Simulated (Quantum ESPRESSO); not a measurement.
# NaI (Fm-3m): what a setting does to the phonons, part 2 of 8

Wanted: convergence of the phonon frequencies of NaI (Fm-3m).

Quantum ESPRESSO 7.5; DFT LDA, scalar-relativistic, plane waves, PseudoDojo norm-conserving pseudopotentials.

So far. Step 2 (A probe with smearing): A gap of 3.3 eV opens on this mesh, so the crystal is taken as an insulator; the start stands at -1.6 GPa. Step 4 (Self-consistent run for the response): The cell stands at 0.001 GPa, close enough for phonons. The relaxed cell has a = 6.262 Å (conventional setting).

## (5) Zone-centre response

At q = 0 one unit cell holds all displacements; symmetry groups them into irreducible representations that are solved one by one. The response to a field gives ε∞ and the Born charges, which polar modes need.

ph.in reads:

```
phonons
 &inputph
    prefix='x',
    outdir='./tmp',
    fildyn='g.dyn',
    tr2_ph=1.0d-18,
    epsil=.true.,
 /
0.000000000000 0.000000000000 0.000000000000
```

Launch:

```console
$ OMP_NUM_THREADS=1 mpirun -n 8 ph.x -nk 8 -in ph.in > ph.out
```

The log of the run:

```text
[banners, grids, parts of the stress and lines that vanish by symmetry left out]
[banner, memory and clock lines left out]
Program PHONON v.7.5

     ./tmp/x.save/

     IMPORTANT: XC functional enforced from input :
     Exchange-correlation= PW
                           (   1   4   0   0   0   0   0)
     Any further DFT definition will be discarded
     Please, verify this is what you really want

     G-vector sticks info

     Reading collected, re-writing distributed wavefunctions in ./tmp/

     Number and degeneracy of irreps per q-point
       N         xq(1)         xq(2)         xq(3)   N irreps
       1   0.000000000   0.000000000   0.000000000       2
        3   3

     Calculation of q =    0.0000000   0.0000000   0.0000000

     phonons

     bravais-lattice index     =            2
     lattice parameter (alat)  =      11.8340  a.u.
     unit-cell volume          =     414.3221 (a.u.)^3
     number of atoms/cell      =            2
     number of atomic types    =            2
     kinetic-energy cut-off    =      88.0000  Ry
     charge density cut-off    =     352.0000  Ry
     convergence threshold     =      1.0E-18
     beta                      =       0.7000
     number of iterations used =            4
     Exchange-correlation= PW
                           (   1   4   0   0   0   0   0)

     celldm(1)=   11.83403  celldm(2)=    0.00000  celldm(3)=    0.00000
     celldm(4)=    0.00000  celldm(5)=    0.00000  celldm(6)=    0.00000

     crystal axes: (cart. coord. in units of alat)
               a(1) = ( -0.5000  0.0000  0.5000 )
               a(2) = (  0.0000  0.5000  0.5000 )
               a(3) = ( -0.5000  0.5000  0.0000 )

     reciprocal axes: (cart. coord. in units 2 pi/alat)
               b(1) = ( -1.0000 -1.0000  1.0000 )
               b(2) = (  1.0000  1.0000  1.0000 )
               b(3) = ( -1.0000  1.0000 -1.0000 )

     Atoms inside the unit cell:

     Cartesian axes

     site n.  atom      mass           positions (alat units)
        1  Na     22.9898   tau(    1) = (    0.00000    0.00000    0.00000  )
        2  I     126.9045   tau(    2) = (   -0.50000    0.50000    0.50000  )

     Computing dynamical matrix for
                    q = (   0.0000000   0.0000000   0.0000000 )

     49 Sym.Ops. (with q -> -q+G )

     G cutoff = 1248.6718  (  45911 G-vectors)     FFT grid: ( 50, 50, 50)
     number of k points=    29
                       cart. coord. in units 2pi/alat
        k(    1) = (   0.0000000   0.0000000   0.0000000), wk =   0.0039062
        k(    2) = (  -0.1250000   0.1250000  -0.1250000), wk =   0.0312500
        k(    3) = (  -0.2500000   0.2500000  -0.2500000), wk =   0.0312500
        [... further k-points left out ...]

     PseudoPot. # 1 for Na read from file:
     ./pseudo/Na.upf
     Pseudo is Norm-conserving, Zval =  9.0
     Using radial grid of 1968 points,  4 beta functions with:
                l(1) =   0
                l(2) =   0
                l(3) =   1
                l(4) =   1

     PseudoPot. # 2 for I  read from file:
     ./pseudo/I.upf
     Pseudo is Norm-conserving + core correction, Zval =  7.0
     Using radial grid of 1182 points,  6 beta functions with:
                l(1) =   0
                l(2) =   0
                l(3) =   1
                l(4) =   1
                l(5) =   2
                l(6) =   2

     Mode symmetry, O_h (m-3m)  point group:

     Electric field:
     Dielectric constant
     Born effective charges as d Force / d E

     Atomic displacements:
     There are    2 irreducible representations

     Representation     1      3 modes -  To be done

     Representation     2      3 modes -  To be done

     Alpha used in Ewald sum =   2.8000

     Electric Fields Calculation

      iter #   1   av.it.:   6.5
      thresh= 1.000E-02 alpha_mix =  0.700 |ddv_scf|^2 =  7.645E-08

      iter #   2   av.it.:  12.3
      thresh= 2.765E-05 alpha_mix =  0.700 |ddv_scf|^2 =  7.572E-09

      iter #   3   av.it.:  12.2
      thresh= 8.702E-06 alpha_mix =  0.700 |ddv_scf|^2 =  2.642E-11

      iter #   4   av.it.:  12.4
      thresh= 5.140E-07 alpha_mix =  0.700 |ddv_scf|^2 =  1.820E-13

      iter #   5   av.it.:  12.7
      thresh= 4.266E-08 alpha_mix =  0.700 |ddv_scf|^2 =  7.346E-16

      iter #   6   av.it.:  12.9
      thresh= 2.710E-09 alpha_mix =  0.700 |ddv_scf|^2 =  6.220E-18

      iter #   7   av.it.:  13.4
      thresh= 2.494E-10 alpha_mix =  0.700 |ddv_scf|^2 =  3.864E-20

     End of electric fields calculation

          Dielectric constant in cartesian axis

          (       3.642597529       0.000000000       0.000000000 )
          (       0.000000000       3.642597529      -0.000000000 )
          (       0.000000000      -0.000000000       3.642597529 )

          Effective charges (d Force / dE) in cartesian axis without acoustic sum rule applied (asr)

           atom    1  Na    Mean Z*:        1.16728
      Ex  (        1.16728       -0.00000       -0.00000 )
      Ey  (       -0.00000        1.16728        0.00000 )
      Ez  (       -0.00000        0.00000        1.16728 )
           atom    2  I     Mean Z*:       -1.16930
      Ex  (       -1.16930        0.00000       -0.00000 )
      Ey  (       -0.00000       -1.16930        0.00000 )
      Ez  (       -0.00000        0.00000       -1.16930 )

          Effective charges Sum: Mean:       -0.00202
             -0.00202       -0.00000       -0.00000
             -0.00000       -0.00202        0.00000
             -0.00000        0.00000       -0.00202

          Effective charges (d Force / dE) in cartesian axis with asr applied:
           atom    1  Na    Mean Z*:        1.16829
      E*x (        1.16829       -0.00000       -0.00000 )
      E*y (       -0.00000        1.16829        0.00000 )
      E*z (       -0.00000        0.00000        1.16829 )
           atom    2  I     Mean Z*:       -1.16829
      E*x (       -1.16829        0.00000        0.00000 )
      E*y (        0.00000       -1.16829       -0.00000 )
      E*z (        0.00000       -0.00000       -1.16829 )

     Representation #   1 modes #   1   2   3

     Self-consistent Calculation

      iter #   1   av.it.:   5.8
      thresh= 1.000E-02 alpha_mix =  0.700 |ddv_scf|^2 =  3.845E-08

      iter #   2   av.it.:  12.8
      thresh= 1.961E-05 alpha_mix =  0.700 |ddv_scf|^2 =  3.059E-09

      iter #   3   av.it.:  12.7
      thresh= 5.531E-06 alpha_mix =  0.700 |ddv_scf|^2 =  3.067E-11

      iter #   4   av.it.:  12.7
      thresh= 5.538E-07 alpha_mix =  0.700 |ddv_scf|^2 =  4.361E-14

      iter #   5   av.it.:  13.4
      thresh= 2.088E-08 alpha_mix =  0.700 |ddv_scf|^2 =  1.323E-15

      iter #   6   av.it.:  13.1
      thresh= 3.637E-09 alpha_mix =  0.700 |ddv_scf|^2 =  8.890E-18

      iter #   7   av.it.:  13.6
      thresh= 2.982E-10 alpha_mix =  0.700 |ddv_scf|^2 =  4.824E-20

     End of self-consistent calculation

     Convergence has been achieved

     Representation #   2 modes #   4   5   6

     Self-consistent Calculation

      iter #   1   av.it.:   7.9
      thresh= 1.000E-02 alpha_mix =  0.700 |ddv_scf|^2 =  6.006E-07

      iter #   2   av.it.:  13.6
      thresh= 7.750E-05 alpha_mix =  0.700 |ddv_scf|^2 =  7.512E-09

      iter #   3   av.it.:  13.3
      thresh= 8.667E-06 alpha_mix =  0.700 |ddv_scf|^2 =  5.663E-10

      iter #   4   av.it.:  12.8
      thresh= 2.380E-06 alpha_mix =  0.700 |ddv_scf|^2 =  2.442E-12

      iter #   5   av.it.:  13.6
      thresh= 1.563E-07 alpha_mix =  0.700 |ddv_scf|^2 =  2.167E-14

      iter #   6   av.it.:  13.3
      thresh= 1.472E-08 alpha_mix =  0.700 |ddv_scf|^2 =  7.186E-17

      iter #   7   av.it.:  13.6
      thresh= 8.477E-10 alpha_mix =  0.700 |ddv_scf|^2 =  3.484E-18

      iter #   8   av.it.:  13.7
      thresh= 1.867E-10 alpha_mix =  0.700 |ddv_scf|^2 =  8.650E-21

     End of self-consistent calculation

     Convergence has been achieved

     Number of q in the star =    1
     List of q in the star:
          1   0.000000000   0.000000000   0.000000000

          Dielectric constant in cartesian axis

          (       3.642597529       0.000000000       0.000000000 )
          (       0.000000000       3.642597529      -0.000000000 )
          (       0.000000000      -0.000000000       3.642597529 )

          Effective charges (d Force / dE) in cartesian axis without acoustic sum rule applied (asr)

           atom    1  Na    Mean Z*:        1.16728
      Ex  (        1.16728       -0.00000       -0.00000 )
      Ey  (       -0.00000        1.16728        0.00000 )
      Ez  (       -0.00000        0.00000        1.16728 )
           atom    2  I     Mean Z*:       -1.16930
      Ex  (       -1.16930        0.00000       -0.00000 )
      Ey  (       -0.00000       -1.16930        0.00000 )
      Ez  (       -0.00000        0.00000       -1.16930 )

          Effective charges Sum: Mean:       -0.00202
             -0.00202       -0.00000       -0.00000
             -0.00000       -0.00202        0.00000
             -0.00000        0.00000       -0.00202

          Effective charges (d Force / dE) in cartesian axis with asr applied:
           atom    1  Na    Mean Z*:        1.16829
      E*x (        1.16829       -0.00000       -0.00000 )
      E*y (       -0.00000        1.16829        0.00000 )
      E*z (       -0.00000        0.00000        1.16829 )
           atom    2  I     Mean Z*:       -1.16829
      E*x (       -1.16829        0.00000        0.00000 )
      E*y (        0.00000       -1.16829       -0.00000 )
      E*z (        0.00000       -0.00000       -1.16829 )

     Diagonalizing the dynamical matrix

     q = (    0.000000000   0.000000000   0.000000000 )

 **************************************************************************
     freq (    1) =       0.109629 [THz] =       3.656818 [cm-1]
     freq (    2) =       0.109629 [THz] =       3.656818 [cm-1]
     freq (    3) =       0.109629 [THz] =       3.656818 [cm-1]
     freq (    4) =       3.915647 [THz] =     130.611922 [cm-1]
     freq (    5) =       3.915647 [THz] =     130.611922 [cm-1]
     freq (    6) =       3.915647 [THz] =     130.611922 [cm-1]
 **************************************************************************

     Mode symmetry, O_h (m-3m)  point group:

     freq (   1-   3) =          3.7  [cm-1]   --> T_1u G_15  G_4- I
     freq (   4-   6) =        130.6  [cm-1]   --> T_1u G_15  G_4- I
```

It took 2.6 min on 8 MPI ranks of Intel Xeon at 2.70GHz, shared host.

Numbers from this step:

```
miss of the charge sum rule                                       : 0.002020 e
largest acoustic frequency at the zone centre before the sum rule : 3.66 cm⁻¹
highest optical zone-centre mode (no LO-TO term)                  : 130.6 cm⁻¹
lowest optical zone-centre mode                                   : 130.6 cm⁻¹
mean high-frequency dielectric constant                           : 3.643
largest Born charge in size (third of the trace)                  : 1.169 e
```

Born charge (rows field, columns displacement), before the sum rule (e), principal values of the symmetric part by kind of site:

```tsv
atom	atoms with these values	low	middle	high	mean
Na1	1	1.17	1.17	1.17	1.17
I2	1	-1.17	-1.17	-1.17	-1.17
```

In full for Na1:

```
1.17 0.00 0.00
0.00 1.17 0.00
0.00 0.00 1.17
```

High-frequency dielectric tensor:

```
3.64 0.00 0.00
0.00 3.64 0.00
0.00 0.00 3.64
```

The acoustic modes at Γ come out as far as 3.7 cm⁻¹ from zero, where they should vanish, a small numerical error; the Born charges miss their sum rule by 0.0020 e, which is good.

## (6) Zone-centre analysis

A rigid shift of the crystal must cost nothing, but grids and finite bases break this; the acoustic sum rule is imposed before the matrix is diagonalised again. With Born charges the intensities follow, and the static dielectric tensor.

dynmat.in reads:

```
 &input
    fildyn='g.dyn',
    asr='simple',
    fileig='dynmat.eig',
    lperm=.true.,
 /
```

Launch:

```console
$ dynmat.x -in dynmat.in > dynmat.out
```

The log of the run:

```text
[banner, memory and clock lines left out]
Program DYNMAT v.7.5

     Reading Dynamical Matrix from file g.dyn
     ...Force constants read
     ...epsilon and Z* read
     A direction for q was not specified:TO-LO splitting will be absent

     Polarizability (A^3 units)
     multiply by 0.531670 for Clausius-Mossotti correction
        12.911082    0.000000    0.000000
         0.000000   12.911082   -0.000000
         0.000000   -0.000000   12.911082

     IR activities are in (D/A)^2/amu units

# mode   [cm-1]    [THz]      IR
    1      0.00    0.0000    0.0000
    2      0.00    0.0000    0.0000
    3      0.00    0.0000    0.0000
    4    130.33    3.9072    1.6179
    5    130.33    3.9072    1.6179
    6    130.33    3.9072    1.6179

Electronic dielectric permittivity tensor (relative, adimensional)
         3.642598    0.000000    0.000000
         0.000000    3.642598   -0.000000
         0.000000   -0.000000    3.642598

 ... with zone-center polar mode contributions
         6.951427    0.000000    0.000000
         0.000000    6.951427    0.000000
         0.000000    0.000000    6.951427
```

Wall time 0.64 s (1 thread).

Numbers from this step:

```
highest optical zone-centre mode (no LO-TO term) : 130.3 cm⁻¹
lowest optical zone-centre mode                  : 130.3 cm⁻¹
mean static dielectric constant                  : 6.951
```

Unit eigenvectors of the mass-weighted matrix after the sum rule; no LO-TO term. The modes at Γ (shares of kinetic energy by element, %):

```tsv
mode	frequency (cm⁻¹)	symmetry	Na %	I %
1	0.0	acoustic	15	85
2	0.0	acoustic	15	85
3	0.0	acoustic	15	85
4	130.3	T1u	85	15
5	130.3	T1u	85	15
6	130.3	T1u	85	15
```

Displacements in mode 5 (130.3 cm⁻¹), the largest set to 1:
```
Na1  0.00  0.00  1.00
I2   0.00  0.00 -0.18
```

Degenerate modes summed, no LO-TO term. Lines of the infrared spectrum (strongest = 100):

```tsv
position (cm⁻¹)	lines merged	label	IR intensity, relative
130	3	T1u	100
```

Static dielectric tensor (ions relaxed, fixed cell):

```
6.95 0.00 0.00
0.00 6.95 0.00
0.00 0.00 6.95
```

The rule moves no optical mode by more than 0.3 cm⁻¹.

## (7) Modes along a direction of q (1 0 0)

A longitudinal polar mode sets up a macroscopic field that stiffens it; the term hangs on the direction from which q goes to zero.

dynmat.in reads:

```
 &input
    fildyn='g.dyn',
    asr='simple',
    fileig='dynmat.eig',
    q(1)=1.0,
    q(2)=0.0,
    q(3)=0.0,
 /
```

Launch:

```console
$ dynmat.x -in dynmat.in > dynmat.out
```

The log of the run:

```text
[banner, memory and clock lines left out]
Program DYNMAT v.7.5

     Reading Dynamical Matrix from file g.dyn
     ...Force constants read
     ...epsilon and Z* read

     Polarizability (A^3 units)
     multiply by 0.531670 for Clausius-Mossotti correction
        12.911082    0.000000    0.000000
         0.000000   12.911082   -0.000000
         0.000000   -0.000000   12.911082

     IR activities are in (D/A)^2/amu units

# mode   [cm-1]    [THz]      IR
    1      0.00    0.0000    0.0000
    2      0.00    0.0000    0.0000
    3      0.00    0.0000    0.0000
    4    130.33    3.9072    1.6179
    5    130.33    3.9072    1.6179
    6    180.04    5.3975    1.6179
```

Run time: 0.69 s. Hardware: 1 thread.

This step gave:

```
highest mode moved by the LO-TO term : 180.0 cm⁻¹
```

Zone-centre frequencies as printed; negative means imaginary. Modes:

```tsv
mode	frequency (cm⁻¹)
1	0
2	0
3	0
4	130.3
5	130.3
6	180
```

The field moves one mode, from 130 to 180 cm⁻¹; the others stay.

## (8) Ground state, cutoff 31 Ry

Energy, stress and frequencies converge at unlike rates, so the cutoff is scanned on the frequencies themselves.

scf.in reads:

```
 &control
    calculation='scf',
    prefix='x',
    outdir='./tmp',
    pseudo_dir='./pseudo',
    tprnfor=.true.,
    tstress=.true.,
 /
 &system
    ibrav=2,
    celldm(1)=11.83403079,
    nat=2,
    ntyp=2,
    ecutwfc=31.0,
    occupations='fixed',
    nbnd=10,
 /
 &electrons
    conv_thr=1.0d-12,
    mixing_beta=0.7,
    electron_maxstep=100,
 /
ATOMIC_SPECIES
 Na     22.9898  Na.upf
 I     126.9045  I.upf
ATOMIC_POSITIONS crystal
 Na     0.000000000   0.000000000   0.000000000
 I      0.500000000   0.500000000   0.500000000
K_POINTS automatic
 8 8 8 0 0 0
```

Launch:

```console
$ OMP_NUM_THREADS=1 mpirun -n 8 pw.x -nk 8 -in scf.in > scf.out
```

The log of the run:

```text
[banners, grids, parts of the stress and lines that vanish by symmetry left out]
[banner, memory and clock lines left out]
Program PWSCF v.7.5

[...]
kinetic-energy cutoff     =      31.0000  Ry
     charge density cutoff     =     124.0000  Ry
     scf convergence threshold =      1.0E-12
[...]
Exchange-correlation= SLA  PW   NOGX NOGC
                           (   1   4   0   0   0   0   0)
[...]
48 Sym. Ops., with inversion, found
[...]
number of k points=    29
[...]
End of self-consistent calculation
[...]
highest occupied, lowest unoccupied level (ev):     2.4733    5.8153
!    total energy              =    -115.04014475 Ry
[...]
convergence has been achieved in   9 iterations
[...]
atom    1 type  1   force =     0.00000000    0.00000000    0.00000000
     atom    2 type  2   force =     0.00000000    0.00000000   -0.00000000
     Total force =     0.000000     Total SCF correction =     0.000000
[...]
total   stress  (Ry/bohr**3)                   (kbar)     P=    -1966.11
[...]
XML data file, charge density, pseudopotentials, collected wavefunctions
```

It took 2.8 s on 8 MPI ranks; 19 s of CPU time.

## (9) Linear response at Γ, cutoff 31 Ry

It starts from a fresh copy of the ground state of step 8.

Edit ph.in of step 5 so:

```diff
@@ -4,3 +4,3 @@
     outdir='./tmp',
-    fildyn='g.dyn',
+    fildyn='s.dyn',
     tr2_ph=1.0d-18,
```

Launch:

```console
$ OMP_NUM_THREADS=1 mpirun -n 8 ph.x -nk 8 -in ph.in > ph.out
```

The log of the run:

```text
[banners, grids, parts of the stress and lines that vanish by symmetry left out]
[banner, memory and clock lines left out]
Program PHONON v.7.5

[...]
Exchange-correlation= PW
                           (   1   4   0   0   0   0   0)
[...]
kinetic-energy cut-off    =      31.0000  Ry
     charge density cut-off    =     124.0000  Ry
     convergence threshold     =      1.0E-18
[...]
Exchange-correlation= PW
                           (   1   4   0   0   0   0   0)
[...]
q = (   0.0000000   0.0000000   0.0000000 )
     49 Sym.Ops. (with q -> -q+G )
     G cutoff =  439.8730  (   9577 G-vectors)     FFT grid: ( 30, 30, 30)
     number of k points=    29
[...]
Mode symmetry, O_h (m-3m)  point group:
[...]
Dielectric constant
[...]
End of electric fields calculation
          Dielectric constant in cartesian axis
          (       3.743724818       0.000000000       0.000000000 )
[...]
Ey  (        0.00000        1.54748       -0.00000 )
      Ez  (       -0.00000       -0.00000        1.54748 )
           atom    2  I     Mean Z*:       -1.20094
      Ex  (       -1.20094        0.00000        0.00000 )
      Ey  (        0.00000       -1.20094       -0.00000 )
      Ez  (        0.00000       -0.00000       -1.20094 )
          Effective charges Sum: Mean:        0.34654
[...]
Effective charges (d Force / dE) in cartesian axis with asr applied:
           atom    1  Na    Mean Z*:        1.37421
[...]
atom    2  I     Mean Z*:       -1.37421
[...]
q = (    0.000000000   0.000000000   0.000000000 )
[...]
freq (    1) =       0.245928 [THz] =       8.203281 [cm-1]
     freq (    2) =       0.245928 [THz] =       8.203281 [cm-1]
     freq (    3) =       0.245928 [THz] =       8.203281 [cm-1]
     freq (    4) =       3.916670 [THz] =     130.646040 [cm-1]
     freq (    5) =       3.916670 [THz] =     130.646040 [cm-1]
     freq (    6) =       3.916670 [THz] =     130.646040 [cm-1]
[...]
Mode symmetry, O_h (m-3m)  point group:
     freq (   1-   3) =          8.2  [cm-1]   --> T_1u G_15  G_4- I
     freq (   4-   6) =        130.6  [cm-1]   --> T_1u G_15  G_4- I
```

Wall time 26 s (8 MPI ranks).

## (10) Ground state, cutoff 44 Ry

Edit scf.in of step 8 so:

```diff
@@ -13,3 +13,3 @@
     ntyp=2,
-    ecutwfc=31.0,
+    ecutwfc=44.0,
     occupations='fixed',
```

Launch:

```console
$ OMP_NUM_THREADS=1 mpirun -n 8 pw.x -nk 8 -in scf.in > scf.out
```

The log of the run:

```text
[banners, grids, parts of the stress and lines that vanish by symmetry left out]
[banner, memory and clock lines left out]
Program PWSCF v.7.5

[...]
kinetic-energy cutoff     =      44.0000  Ry
     charge density cutoff     =     176.0000  Ry
     scf convergence threshold =      1.0E-12
[...]
Exchange-correlation= SLA  PW   NOGX NOGC
                           (   1   4   0   0   0   0   0)
[...]
48 Sym. Ops., with inversion, found
[...]
number of k points=    29
[...]
End of self-consistent calculation
[...]
highest occupied, lowest unoccupied level (ev):     2.3981    5.9504
!    total energy              =    -116.98165538 Ry
[...]
convergence has been achieved in   9 iterations
[...]
atom    1 type  1   force =    -0.00000000    0.00000000    0.00000000
     atom    2 type  2   force =     0.00000000   -0.00000000   -0.00000000
     Total force =     0.000000     Total SCF correction =     0.000000
[...]
total   stress  (Ry/bohr**3)                   (kbar)     P=     -697.71
[...]
XML data file, charge density, pseudopotentials, collected wavefunctions
```

Wall time 4.1 s (8 MPI ranks).

(Part 2 of 8 ends here.)

[Host names and launcher messages were left out of these logs when they were recorded.]

[Logs are printed without paths, hosts, clocks, repeated set-up lines and the standing remarks that a program may print on its own settings, such as how far it seeks lower states.]

[Hosts, paths, dates, database ids (printed as entryN), source tags and the programs' standing remarks are cut or masked in the printed files.]
